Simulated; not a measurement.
## The hydrogen interstitial H_i (bond centre, by O) in HfO2 (P2_1/c) at charge −1

Wanted: the geometry of H_i (bond centre, by O) at charge −1 in HfO2 (P2_1/c), and the states that it brings. We take a cell of 96 host atoms with 1 H put in.

Method: plane-wave PAW DFT, r2SCAN and PBEsol; relaxation and single points of a defect supercell at fixed charge in a uniform background.

This is a report of a sequence of runs, with most program output left out.

## (1) The starting structure

The cell holds 97 atoms: 32 Hf, 64 O and 1 H. Its edges and angles: a = 10.229 Å, b = 10.363 Å, c = 10.593 Å, α = 90.0°, β = 99.5°, γ = 90.0°. It derives from HfO2 (space group P2_1/c). Nearest the centre at fractional (0.586, 0.657, 0.389): H97 at 0.00 Å, Hf73 at 1.02 Å, O84 at 1.02 Å, O91 at 2.17 Å, O35 at 2.24 Å, O81 at 2.27 Å, O78 at 2.57 Å, Hf88 at 2.66 Å. The cell carries charge −1.

The host's dielectric constants go in as inputs: principal values (4.69, 5.07, 5.10) for the electrons alone, principal values (14.94, 18.84, 20.97) with the ions, from a response run on this crystal (DFPT, PBEsol) at that run's own cell.

The cell's shortest repeat is 10.2 Å.

The total moment is held at 2 μB.

## (2) Geometry, r2SCAN

Each atom starts 0.05 Å or so off its site in a random direction. Forces are taken at one point at (¼, ¼, ¼). The cell holds 1 electron more than the neutral one, with a uniform background that keeps it neutral on the whole. The moment is locked at 2 μB to get this spin state; other moments, where tried, are runs of their own.

Input file qm1_M2.relax/input.yaml:

```yaml
crystal:
  lattice:
    - [5.1147261, 0.0, 0.00439019]
    - [0.0, 5.18131446, 0.0]
    - [-0.87521973, 0.0, 5.22383692]
  atoms:
    - { symbol: Hf, position: [0.27617736, 0.45817268, 0.70826145] }
    - { symbol: Hf, position: [0.72382264, 0.95817268, 0.79173855] }
    - { symbol: Hf, position: [0.72382264, 0.54182732, 0.29173855] }
    - { symbol: Hf, position: [0.27617736, 0.04182732, 0.20826145] }
    - { symbol: O, position: [0.44799702, 0.74237159, 0.97842199] }
    - { symbol: O, position: [0.55200298, 0.24237159, 0.52157801] }
    - { symbol: O, position: [0.55200298, 0.25762841, 0.02157801] }
    - { symbol: O, position: [0.44799702, 0.75762841, 0.47842199] }
    - { symbol: O, position: [0.06994267, 0.3334755, 0.34426316] }
    - { symbol: O, position: [0.93005733, 0.8334755, 0.15573684] }
    - { symbol: O, position: [0.93005733, 0.6665245, 0.65573684] }
    - { symbol: O, position: [0.06994267, 0.1665245, 0.84426316] }
  supercell: [2, 2, 2]
  defects:
    - { interstitial: { symbol: H, position: [0.586124, 0.656826, 0.38854] } }
total_charge: -1
basis:
  ecutwfc: 500
  xc_grid: 2
hamiltonian:
  xc: r2scan
  pseudopotentials: { kind: paw, paw: { folder: soft_1 } }
kpoints:
  mp_grid: { grid: [1, 1, 1], shift: [0.25, 0.25, 0.25] }
magnetization:
  spin_polarized: true
  initial_magnetization: 2
  spin_locking: { lock_magnetization: hard }
scf:
  occupations: { method: fixed }
  max_iter: 100
output:
  forces: true
  charged_corrections:
    epsilon: [[5.04, 0.0, 0.14], [0.0, 5.07, 0.0], [0.14, 0.0, 4.75]]
    static_epsilon: [[20.65, 0.0, 1.35], [0.0, 18.84, 0.0], [1.35, 0.0, 15.26]]
relax:
  f_tol: 0.02
  max_steps: 80
  random_displacement: { amplitude: 0.05, seed: 6821 }
checkpoint:
  write: "../qm1_M2.relax.run"
  compress: false
  write_wavefunctions: true
  write_every: 100000
```

Command:

```bash
$ dft run input.yaml --threads 6 --pin off --max-ram 37683MiB --backend cuda --events-out ev --progress --plain --runs-dir out
```

Wall time 77 s (1 × NVIDIA H100 80GB HBM3 with 6 threads of AMD EPYC 7R13 (Zen 3), shared host); peak memory 4.3 GiB; 2.6 min of CPU time.

Step by step:

```
step  energy less that of the first step (eV)  largest force component (eV/Å)
   1                                   0.0000                         25.7929
   2                                  -8.7113                          8.5173
   3                                 -11.1465                          3.6208
   4                                 -11.9103                          1.8004
   5                                 -12.2662                          1.9096
   6                                 -12.6750                          1.7104
   7                                 -13.0820                          1.7984
   8                                 -13.3119                          0.4265
   9                                 -13.3755                          0.1788
  10                                 -13.3857                          0.4134
  11                                 -13.3907                          0.2127
  12                                 -13.4006                          0.0944
  13                                 -13.4062                          0.1433
  14                                 -13.3467                          0.5768
  15                                 -13.4228                          0.2165
  16                                 -13.4469                          0.1496
  17                                 -13.1405                          1.0943
  18                                 -13.4488                          0.1419
  19                                 -13.4523                          0.0416
  20                                 -13.4530                          0.0304
  21                                 -13.4531                          0.0097
```

Relaxation steps 14, 17 were tried and not accepted.

The atoms that moved most (Å, from the sites as typed, ahead of the random displacement, the mean shift of all atoms taken out):

```csv
atom,dx,dy,dz,length
H97,-1.347,0.159,0.676,1.516
O84,-0.175,0.188,0.074,0.268
O78,0.200,0.020,-0.098,0.223
Hf73,0.144,-0.028,-0.101,0.179
Hf2,-0.099,-0.092,-0.022,0.137
O33,0.071,0.047,-0.041,0.094
Hf88,0.028,-0.024,0.051,0.063
O11,0.029,0.050,-0.014,0.059
```

The largest force component ends at 0.0097 eV/Å, within the tolerance of 0.02 eV/Å. The energy fell by 13.45 eV, counted from the randomly displaced start.

Neighbours of H97 at the end:

| atom | distance (Å) |
| --- | --- |
| O84 | 0.974 |
| O35 | 2.099 |
| O43 | 2.154 |
| O93 | 2.309 |
| Hf2 | 2.427 |
| Hf73 | 2.439 |
| O30 | 2.618 |
| Hf39 | 2.684 |
| Hf88 | 2.742 |

## (3) Single point

Defect states can disperse in a cell of this size, so the energy is taken again at a 2×2×2 shifted mesh, on the relaxed structure. This run also reports how far each state near the gap is spread, and the spin density at the nuclei.

The sampling is now a 2×2×2 shifted mesh.

Input file qm1_M2.point/input.yaml:

```yaml
crystal:
  checkpoint: "../qm1_M2.relax.run"
  host: checkpoint
total_charge: -1
basis:
  ecutwfc: 500
  xc_grid: 2
hamiltonian:
  xc: r2scan
  pseudopotentials: { kind: paw, paw: { folder: soft_1 } }
kpoints:
  mp_grid: { grid: [2, 2, 2], shift: [0.5, 0.5, 0.5] }
magnetization:
  spin_polarized: true
  initial_magnetization: 2
  spin_locking: { lock_magnetization: hard }
scf:
  occupations: { method: fermi_dirac, width: 0.01 }
  max_iter: 100
output:
  forces: true
  eigenvalues: true
  charged_corrections:
    epsilon: [[5.04, 0.0, 0.14], [0.0, 5.07, 0.0], [0.14, 0.0, 4.75]]
    static_epsilon: [[20.65, 0.0, 1.35], [0.0, 18.84, 0.0], [1.35, 0.0, 15.26]]
    defect_position: [0.586124, 0.656826, 0.38854]
  eigenstates: { localisation: true }
  populations: true
  efg: {}
checkpoint:
  read: "../qm1_M2.relax.run"
  write: "../qm1_M2.point.run"
  compress: false
  write_wavefunctions: false
  write_every: 100000
```

Wall time 43 s (1 × NVIDIA H100 80GB HBM3 with 6 threads); peak memory 5.3 GiB.

Under r2SCAN at a 2×2×2 shifted mesh the largest force component on this structure is 0.08 eV/Å.

States next to the filling edge at the first k-point, on the run's own zero (eigenstates.tsv). The participation number counts the atoms that a state is spread over, of 97; bands count from 0.

```
spin  band  energy (eV)  occupation  participation  largest share on  share
down   602       12.137        1.00           39.6               O59   0.06
down   603       12.175        1.00           41.4               O35   0.06
down   604       12.243        1.00           61.2               O34   0.03
down   605       12.288        1.00           37.4               O59   0.05
down   606       12.453        1.00           20.8               O96   0.08
down   607       12.505        1.00           22.5               O59   0.06
down   608       17.391        0.00           50.4              Hf73   0.06
down   609       17.450        0.00           61.9              Hf86   0.03
down   610       17.532        0.00           54.9               Hf2   0.06
down   611       17.633        0.00           52.2              Hf39   0.06
down   612       17.755        0.00           57.8              Hf40   0.04
  up   604       12.239        1.00           61.2               O34   0.03
  up   605       12.285        1.00           37.1               O59   0.05
  up   606       12.452        1.00           20.6               O96   0.08
  up   607       12.503        1.00           22.4               O59   0.06
  up   608       16.770        1.00           10.0              Hf73   0.26
  up   609       17.363        0.98           59.4              Hf86   0.03
  up   610       17.438        0.03           51.3               Hf2   0.06
  up   611       17.529        0.00           50.0              Hf39   0.07
  up   612       17.679        0.00           53.9              Hf40   0.05
  up   613       17.709        0.00           53.0               Hf2   0.05
  up   614       17.756        0.00           55.5              Hf15   0.04
```

Under r2SCAN at the first k-point of a 2×2×2 shifted mesh, the highest filled state is spin up, spread over 59 of 97 atoms, and the lowest empty one, 0.03 eV above it, is spin down, spread over 50 of 97 atoms.

Löwdin populations of the atoms near the centre, and their excess over far atoms of the same element, which can also hold differences between inequivalent host sites (the log counts sites from 0):

```
atom  distance from the centre (Å)  electrons  excess
 O84                          1.04      6.647  -0.055
Hf73                          1.13     24.685   0.161
 H97                          1.52      0.630       -
 O91                          2.16      6.716   0.013
 O35                          2.19      6.709   0.007
 O81                          2.29      6.670  -0.032
Hf88                          2.73     24.510  -0.014
 O77                          2.76      6.726   0.024
```

The largest moments in the atoms' spheres: Hf73 0.14, Hf50 0.06, Hf76 0.04, O78 0.03, Hf75 0.02, Hf39 0.02 μB.

Isotropic hyperfine couplings from the contact spin densities (Fermi contact term with core polarisation, no dipolar part), the largest:

```
atom  isotope  distance from the centre (Å)  contact spin density (e/Å³)  A (MHz)
 H97       1H                          1.52                       0.0578     19.2
Hf73    177Hf                          1.13                        -1.37    -18.5
Hf50    177Hf                          3.32                       -0.874    -11.7
 O84      17O                          1.04                        0.249    -11.2
Hf87    177Hf                          3.77                        0.592      8.0
Hf75    177Hf                          4.34                        0.484      6.5
Hf51    177Hf                          5.75                        0.408      5.5
Hf76    177Hf                          3.45                       -0.348     -4.7
 O78      17O                          2.79                       0.0982     -4.4
 O91      17O                          2.16                       0.0646     -2.9
```

## (4) Single point on the relaxed structure, PBEsol

PBEsol on the same structure is run to see how far the result rests on the functional, though not on the errors that semilocal functionals share; the sampling changes too, to one point at (¼, ¼, ¼), so differences hold both changes. This run also reports how far each state near the gap is spread, and the spin density at the nuclei.

The sampling is now one point at (¼, ¼, ¼).

Input file qm1_M2.pbesol/input.yaml:

```yaml
crystal:
  checkpoint: "../qm1_M2.relax.run"
  host: checkpoint
total_charge: -1
basis:
  ecutwfc: 420
  xc_grid: 2
hamiltonian:
  xc: pbesol
  pseudopotentials: { kind: paw, paw: { folder: soft_1 }, xc_functional: pbe }
kpoints:
  mp_grid: { grid: [1, 1, 1], shift: [0.25, 0.25, 0.25] }
magnetization:
  spin_polarized: true
  initial_magnetization: 2
  spin_locking: { lock_magnetization: hard }
scf:
  occupations: { method: fermi_dirac, width: 0.01 }
  max_iter: 100
output:
  forces: true
  eigenvalues: true
  charged_corrections:
    epsilon: [[5.04, 0.0, 0.14], [0.0, 5.07, 0.0], [0.14, 0.0, 4.75]]
    static_epsilon: [[20.65, 0.0, 1.35], [0.0, 18.84, 0.0], [1.35, 0.0, 15.26]]
    defect_position: [0.586124, 0.656826, 0.38854]
  eigenstates: { localisation: true }
  populations: true
  efg: {}
  band_densities: [{ bands: [v1, v1] }, { bands: [c1, c1] }]
  write_density: true
  write_potential: true
  volumetric_format: npy
  elf: true
checkpoint:
  write: "../qm1_M2.pbesol.run"
  compress: false
  write_wavefunctions: false
  write_every: 100000
```

The job ended after 20 s (1 × NVIDIA H100 80GB HBM3 with 6 threads; peak memory 2 GiB).

Under PBEsol at one point at (¼, ¼, ¼) the largest force component on this structure is 0.57 eV/Å, so it isn't at rest in these settings.

Under PBEsol at one point at (¼, ¼, ¼), the highest filled state is spin up, spread over 63 of 97 atoms, and the lowest empty one, 0.02 eV below it, is spin down, spread over 38 of 97 atoms.

The largest moments in the atoms' spheres: Hf73 0.11, Hf50 0.05, Hf76 0.03, O78 0.03, Hf75 0.02, Hf39 0.02 μB.

Isotropic hyperfine couplings from the contact spin densities (Fermi contact term with core polarisation, no dipolar part), the largest:

```csv
atom,isotope,distance from the centre (Å),contact spin density (e/Å³),A (MHz)
H97,1H,1.52,0.0461,15.3
Hf73,177Hf,1.13,-0.647,-8.7
Hf75,177Hf,4.34,0.634,8.5
Hf87,177Hf,3.77,0.628,8.4
O84,17O,1.04,0.151,-6.8
```

Spin density in the ac plane at fractional y = 0.657, through the centre, with atoms of O and H within 0.45 Å of it.

Values in units of 1e-2 e/Å³, 13 rows by 16 columns, each cell a mean:
```
 0.0  0.1  0.1  0.1  0.0  0.0  0.1  0.1  0.0  0.1  0.1  0.0  0.0  0.0  0.0  0.0
 0.1  0.1  0.7  0.3  0.0  0.1  0.1  0.0  0.1  0.1  0.8  0.3  0.0  0.1  0.0  0.0
 0.1  0.1  0.4  0.1  0.1  0.0  0.0  0.1  0.1  0.1  0.5  0.2  0.1  0.0  0.0  0.1
 0.0  0.0  0.0  0.0  0.1  0.1  0.3  0.1 -0.1  0.0  0.0  0.0  0.1  0.2  0.3  0.1
-0.2  0.0  0.3  0.2  0.1  0.2  0.3  0.0 -0.3  0.0  0.3  0.2  0.1  0.5  0.5  0.0
 0.0  0.2  0.3  0.2  0.0  0.1  0.1  0.1  0.0  0.2  0.4  0.1  0.7  1.0  0.2  0.0
 0.0  0.1  0.1  0.0  0.2  0.1  0.3  1.0  0.1  0.1  0.2  0.1  0.3  0.3  0.0  0.0
 0.1  0.1  0.2  0.1  0.0  0.1  0.3  0.5  0.0  0.3  1.9  1.4  0.1  0.1  0.1  0.0
 0.1  0.1  0.4  0.1  0.0  0.0  0.0  0.0  0.2  1.2  9.1  3.5  0.1  0.0  0.0  0.0
 0.0  0.0  0.1  0.0  0.1  0.1  0.1  0.1  0.1  0.3  1.0  0.2  0.4  2.7  0.7  0.1
 0.0  0.0  0.1  0.1  0.0  0.2  0.5  0.2  0.1 -0.3  0.1  0.2  0.3  1.7  1.1  0.1
 0.0  0.0  0.2  0.1  0.0  0.2  0.2  0.0 -0.1  0.0  0.3  0.2  0.0  0.4  0.4  0.0
 0.0  0.1  0.1  0.0  0.2  0.1  0.0  0.0  0.0  0.1  0.1  0.0  0.2  0.1  0.0  0.0
```
Columns run along a (10.2 Å), rows up along c (10.6 Å). Atoms in or near the plane, at fractional coordinates: O at (0.28, 0.26), O at (0.28, 0.01), O at (0.04, 0.17), O at (0.28, 0.76), O at (0.28, 0.51), O at (0.04, 0.67), O at (0.79, 0.25), O at (0.78, 0.01), O at (0.54, 0.17), O at (0.78, 0.76), O at (0.77, 0.51), O at (0.54, 0.67), H at (0.47, 0.45).

From the caveats of place-levels on the r2SCAN run of this state at a 2×2×2 shifted mesh, each cut to its opening words:

- charge −1 (2 μB): it parts from the run at its places by a charge that spreads by about 4 Å along one vector (1.7 Å or more is wide), by its potential at epsilon [[5.04, 0, [...]
- charge −1 (2 μB): its displacements don't fall off away from the defect: farther atoms stand 0.016 Å off the host's places
- charge −1 (2 μB): its moments are held at its close (magnetization.spin_locking), by a field of 0.037 eV a Bohr magneton, and its energy and levels are of the state that this [...]
- charge −1 (2 μB): flagged: stability check not made

## (5) Results

- charge: −1
- total moment: 2.00 μB, locked in the input
- energy gained in the first finished relaxation of this state as set up: 13.45 eV, from the start as set up
- largest displacement from the places given at the start (r2SCAN): 1.52 Å
- neighbours of H97 (r2SCAN): O 0.97, O 2.10, O 2.15, O 2.31, Hf 2.43, Hf 2.44 Å
- highest filled state at the first k-point (r2SCAN, 2×2×2 shifted mesh): spin up, spread over 59 of 97 atoms
- lowest empty state at the first k-point (r2SCAN, 2×2×2 shifted mesh): 0.03 eV above it, spin down, spread over 50 of 97 atoms
- highest filled state at the first k-point (PBEsol, one point at (¼, ¼, ¼)): spin up, spread over 63 of 97 atoms
- lowest empty state at the first k-point (PBEsol, one point at (¼, ¼, ¼)): 0.02 eV below it, spin down, spread over 38 of 97 atoms

What this shows: At charge −1 the cell relaxes by 13.45 eV from its start (a figure that depends in part on that start) in its first finished relaxation; after the last one (r2SCAN) atoms stand up to 1.52 Å from the places given at the start; at the first k-point (r2SCAN, 2×2×2 shifted mesh) the highest filled state is spread over 59 of 97 atoms and the lowest empty one lies 0.03 eV above it. place-levels (r2SCAN) holds charge −1 at 0 μB (lowest) and 2 μB (0.01 eV over the lowest), and puts (0/−1) at 4.74 eV (with band filling) above the valence top, with a gap of 4.60 eV. The energy fell by 13.453 eV from the randomly displaced start; against the sites as typed, H97 ends farthest off, by 1.52 Å, once the mean shift is taken out. H97 ends 1.52 Å from where it was put, so the defect's name tells the start alone. Under r2SCAN the spin or a carrier reads as spread out; as far as it is, those hyperfine couplings shrink as the cell grows and aren't those of a centre alone. Under PBEsol the spin or a carrier reads as spread out; as far as it is, those hyperfine couplings shrink as the cell grows and aren't those of a centre alone. Keep in mind (r2SCAN results): r2SCAN makes the gap too small and tends to spread out bound carriers; spin–orbit coupling, which can matter with heavy atoms, is left out.

[Logs are printed without paths, hosts, clocks, repeated set-up lines and the standing remarks that a program may print on its own settings, such as how far it seeks lower states.]

[Hosts, paths, dates, database ids (printed as entryN), source tags and the programs' standing remarks are cut or masked in the printed files.]

[A defect's name tells the site on which it was built; relaxed atoms can leave that site.]

[For some hosts the program warned that the k-mesh of the response run may be too coarse for force constants and the static dielectric constant; such warnings are not shown here.]
